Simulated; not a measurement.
# FeI2: which magnetic order is lowest

Does FeI2 prefer parallel or opposed moments?

Program: an electronic-structure code. Level of theory: PBEsol with U = 4.5 eV on Fe d; plane-wave spin-polarised DFT, collinear, PAW, self-consistent single point; PAW set soft_1. Results are calculated unless marked as measured.

This is a report of a sequence of runs, with most program output left out.

The database entry behind the starting cell has ideal inner coordinates that were not refined, so it need not match the best structure at ambient conditions.

## (1) The structure

Symmetry: P-3m1, No. 164, trigonal system. Conventional cell: a = 4.040 Å, b = 4.040 Å, c = 6.750 Å, α = 90.00°, β = 90.00°, γ = 120.00°. Nearest to Fe lie 6 I at 2.88 Å. Nearest to I lie 3 Fe at 2.88 Å. Farther neighbours and most contacts between anions are not listed.

## (2) Run 1 (ferro +)

The first start has every moment pointing the same way.

Contents of input.yaml:

```yaml
crystal:
  lattice:
    - [4.04, 0.0, 0.0]
    - [-2.02, 3.4987426313, 0.0]
    - [0.0, 0.0, 6.75]
  atoms:
    - { symbol: Fe, position: [0.0, 0.0, 0.0], spin: 4.0 }
    - { symbol: I, position: [0.3333333333, 0.6666666667, 0.25] }
    - { symbol: I, position: [0.6666666667, 0.3333333333, 0.75] }
magnetization:
  spin_polarized: true
kpoints:
  mp_grid: { grid: [8, 8, 4] }
hamiltonian:
  xc: pbesol
  hubbard:
    sites: [{ species: Fe, l: d, u_eff: 4.5 }]
    projectors: ortho-atomic
  pseudopotentials: { kind: paw, paw: { folder: soft_1 }, xc_functional: pbe }
scf:
  occupations: { method: fermi_dirac, width: 0.05 }
checkpoint:
  write: ground.run
  compress: false
  write_wavefunctions: false
  write_every: 100000
output:
  write_density: true
  write_potential: true
  elf: true
  volumetric_format: npy
```

Launch:

```bash
dft run input.yaml --threads 4 --pin off --max-ram 8192MiB --backend cpu --events-out ev --progress --plain --runs-dir out
```

The job ended after 2.3 min (4 threads of Intel Xeon Platinum 8259CL at 2.50GHz (Skylake/Cascade Lake), shared host; peak memory 2 GiB; 8.8 min of CPU time).

Site moment by atom:

| atom | site moment (μB) |
| --- | --- |
| Fe1 | 3.66 |
| I2 | 0.08 |
| I3 | 0.08 |

The run ends ferromagnetic, with moments up to 3.66 μB.

Spin density in the ac plane at fractional y = 0.000, with atoms of Fe within 0.2 Å of it.

Ten even steps from '0' (0.0 e/Å³) to '9' (6.7 e/Å³), each cell a mean:
```
74100000000014
31000000000002
00000000000000
00000000000000
00000000000000
00000000000000
00000000000000
00000000000000
00000000000000
00000000000000
00000000000000
00000000000000
00000000000000
00000000000000
00000000000000
00000000000000
00000000000000
00000000000000
00000000000000
00000000000000
10000000000001
63000000000015
95000000000027
```
Columns run along a (4.0 Å), rows up along c (6.8 Å). Atoms in or near the plane, at fractional coordinates: Fe at (0.00, 0.00).

Valence density in the ac plane at fractional y = 0.000, with atoms of Fe within 0.2 Å of it. It is the smooth field of the valence electrons, not physical close to the nuclei.

Ten steps, logarithmic in the rise over the least value, from '_' (0 e/Å³) to '@' (28 e/Å³), each cell a mean:
```
@@%%==::____________..::**%%
**++::..____________....==**
::::....__................::
..______..............______
________..............______
________............________
__________..........________
__________........__________
____________________________
____________________________
____________________________
____________________________
____________________________
____________________________
____________......__________
__________..........________
________............________
________..............______
________..............______
::..................__......
++==::..____________....--==
%%##==::____________..::++%%
@@%%++::____________..::##@@
```
Columns run along a (4.0 Å), rows up along c (6.8 Å). Atoms in or near the plane, at fractional coordinates: Fe at (0.00, 0.00).

ELF in the ac plane at fractional y = 0.000, with atoms of Fe within 0.2 Å of it. It is the smooth field of the valence electrons, not physical close to the nuclei.

Ten even steps from '0' (0.00) to '9' (0.89), each cell a mean:
```
87311111111357
54212333321234
21124566653111
11136777764210
01247777776311
01247777876410
00247788876310
00136788875200
00024677653100
00002334321000
00000001000000
00000000000000
00001222211000
00013566653100
00135778774200
00147788876310
00247887876410
01247777776411
01136777775311
11124667663211
33212345442123
76421222211247
98421111111258
```
Columns run along a (4.0 Å), rows up along c (6.8 Å). Atoms in or near the plane, at fractional coordinates: Fe at (0.00, 0.00).

## (3) Run 2 (antiferro q=(0,1/2,0) +−)

Wavevectors q are in fractions of the reciprocal vectors of the first cell as typed.

Opposed moments come next; the k mesh has the same density, so that energies compare.

The shells start from the occupation matrices of the lowest run so far, in the hope that the orders share one orbital state.

The cell is doubled to 6 atoms to hold this order.

Contents of input.yaml:

```yaml
crystal:
  lattice:
    - [4.04, 0.0, 0.0]
    - [-4.04, 6.9974852626, 0.0]
    - [0.0, 0.0, 6.75]
  atoms:
    - { symbol: Fe, position: [0.0, 0.0, 0.0], spin: 4.0 }
    - { symbol: Fe, position: [0.0, 0.5, 0.0], spin: -4.0 }
    - { symbol: I, position: [0.3333333333, 0.3333333334, 0.25] }
    - { symbol: I, position: [0.3333333333, 0.8333333333, 0.25] }
    - { symbol: I, position: [0.6666666667, 0.1666666666, 0.75] }
    - { symbol: I, position: [0.6666666667, 0.6666666666, 0.75] }
magnetization:
  spin_polarized: true
kpoints:
  mp_grid: { grid: [8, 4, 4] }
hamiltonian:
  xc: pbesol
  hubbard:
    occupation_matrices:
      a0_more:
        matrix:
          - [0.998, 0.0, 0.0, 0.0, 0.0]
          - [0.0, 0.9979, 0.0, 0.0002, 0.0]
          - [0.0, 0.0, 0.9979, 0.0002, 0.0002]
          - [0.0, 0.0002, 0.0002, 0.9973, -0.0003]
          - [0.0, 0.0, 0.0002, -0.0003, 0.9977]
      a0_less:
        matrix:
          - [0.0229, 0.006, -0.0034, -0.0019, 0.0032]
          - [0.006, 0.1867, 0.1314, -0.1823, -0.0597]
          - [-0.0034, 0.1314, 0.3385, -0.2702, -0.1823]
          - [-0.0019, -0.1823, -0.2702, 0.5675, 0.3017]
          - [0.0032, -0.0597, -0.1823, 0.3017, 0.2191]
    sites:
      - { site: 0, l: d, u_eff: 4.5, starting_ns: [{ spin: up, occupation_matrix: a0_more }, { spin: down, occupation_matrix: a0_less }] }
      - { site: 1, l: d, u_eff: 4.5, starting_ns: [{ spin: up, occupation_matrix: a0_less }, { spin: down, occupation_matrix: a0_more }] }
    projectors: ortho-atomic
  pseudopotentials: { kind: paw, paw: { folder: soft_1 }, xc_functional: pbe }
scf:
  occupations: { method: fermi_dirac, width: 0.05 }
  lower_state_search: "off"
checkpoint:
  write: ground.run
  compress: false
  write_wavefunctions: false
  write_every: 100000
```

Wall time 30 s (4 threads); peak memory 1.6 GiB.

Site moment by atom:

| atom | site moment (μB) |
| --- | --- |
| Fe1 | 3.65 |
| Fe2 | -3.65 |
| I3 | -0.02 |
| I4 | 0.02 |
| I5 | 0.02 |
| I6 | -0.02 |

The run ends antiferromagnetic, with moments up to 3.65 μB, 0.557 meV an atom below the first run in free energy.

## (4) Start 3: ferro +

A self-consistent run from these starting moments shows which magnetic state they lead to.

The same order again, its shells started from the orbital state of the lowest run.

Contents of input.yaml:

```yaml
crystal:
  lattice:
    - [4.04, 0.0, 0.0]
    - [-2.02, 3.4987426313, 0.0]
    - [0.0, 0.0, 6.75]
  atoms:
    - { symbol: Fe, position: [0.0, 0.0, 0.0], spin: 4.0 }
    - { symbol: I, position: [0.3333333333, 0.6666666667, 0.25] }
    - { symbol: I, position: [0.6666666667, 0.3333333333, 0.75] }
magnetization:
  spin_polarized: true
kpoints:
  mp_grid: { grid: [8, 8, 4] }
hamiltonian:
  xc: pbesol
  hubbard:
    occupation_matrices:
      a0_more:
        matrix:
          - [0.998, 0.0, 0.0, 0.0, 0.0]
          - [0.0, 0.9978, 0.0, 0.0003, 0.0]
          - [0.0, 0.0, 0.9978, 0.0002, 0.0002]
          - [0.0, 0.0003, 0.0002, 0.9973, -0.0003]
          - [0.0, 0.0, 0.0002, -0.0003, 0.9977]
      a0_less:
        matrix:
          - [0.0245, 0.0074, -0.003, -0.0029, 0.003]
          - [0.0074, 0.1873, 0.1289, -0.1809, -0.0594]
          - [-0.003, 0.1289, 0.3366, -0.2709, -0.1824]
          - [-0.0029, -0.1809, -0.2709, 0.568, 0.303]
          - [0.003, -0.0594, -0.1824, 0.303, 0.221]
    sites:
      - { site: 0, l: d, u_eff: 4.5, starting_ns: [{ spin: up, occupation_matrix: a0_more }, { spin: down, occupation_matrix: a0_less }] }
    projectors: ortho-atomic
  pseudopotentials: { kind: paw, paw: { folder: soft_1 }, xc_functional: pbe }
scf:
  occupations: { method: fermi_dirac, width: 0.05 }
  lower_state_search: "off"
checkpoint:
  write: ground.run
  compress: false
  write_wavefunctions: false
  write_every: 100000
```

Elapsed: 11 s, on 4 threads; peak memory 0.93 GiB.

Site moment by atom:

| atom | site moment (μB) |
| --- | --- |
| Fe1 | 3.66 |
| I2 | 0.08 |
| I3 | 0.08 |

The run ends ferromagnetic, with moments up to 3.66 μB.

It ends on the same state as the earlier run of this order.

## (5) The states side by side

Lowest of the starts tried; no proof of the ground state. Ranking, by row:

| typed order | final state | order kept | energy over the lowest (meV an atom) | energy (meV a magnetic atom) | largest moment (μB) | net moment (μB a cell) | atoms |
| --- | --- | --- | --- | --- | --- | --- | --- |
| antiferro q=(0,1/2,0) +- | antiferromagnetic | yes | 0 | 0 | 3.649 | 0 | 6 |
| ferro + | ferromagnetic | yes | 0.557 | 1.672 | 3.658 | 4 | 3 |

## (6) What came out

```
lowest state found                : antiferromagnetic (typed antiferro q=(0,1/2,0) +−)
largest site moment in that state : 3.65 μB
net moment a cell in that state   : 0 μB
next state                        : ferromagnetic, 1.67 meV a magnetic atom higher
```

In words: Of the runs that finished, the antiferromagnetic state from the start «antiferro q=(0,1/2,0) +−» lies lowest, with moments up to 3.65 μB, 1.7 meV a magnetic atom below the next, a ferromagnetic state. The two lowest states lie so close that the mesh, the functional or spin–orbit coupling could swap them. The moments on Fe change by no more than 1 % between the orders, so they keep their size. A coupling run on the lowest state with moments reads a negative rotation (-3.8 meV a cell at q = (0.00, -0.50, 0.25) of its cell, a point of a coarse mesh), so another order, collinear or not, may lie lower; for orders in the ranking the self-consistent energies outweigh this reading.

**Limits.** Only 2 distinct end states were reached, which is no proof of the ground state: further patterns and wavevectors are not in the ranking. The cell is a database entry; whether it is the phase that this substance takes at low temperature was not checked, so the results belong to this structure alone. The program's own search for lower states was off in the run that this rests on.

[Logs and program files are shortened in this print: banners, set-up blocks, solver, clock and traceback lines can be left out without a mark of their own.]

[Logs are printed without paths, hosts, clocks, repeated set-up lines and the standing remarks that a program may print on its own settings, such as how far it seeks lower states.]

[Hosts, paths, dates, database ids (printed as entryN), source tags and the programs' standing remarks are cut or masked in the printed files.]

[Where a cell is said to come from a database of computed structures, the database is the Materials Project.]
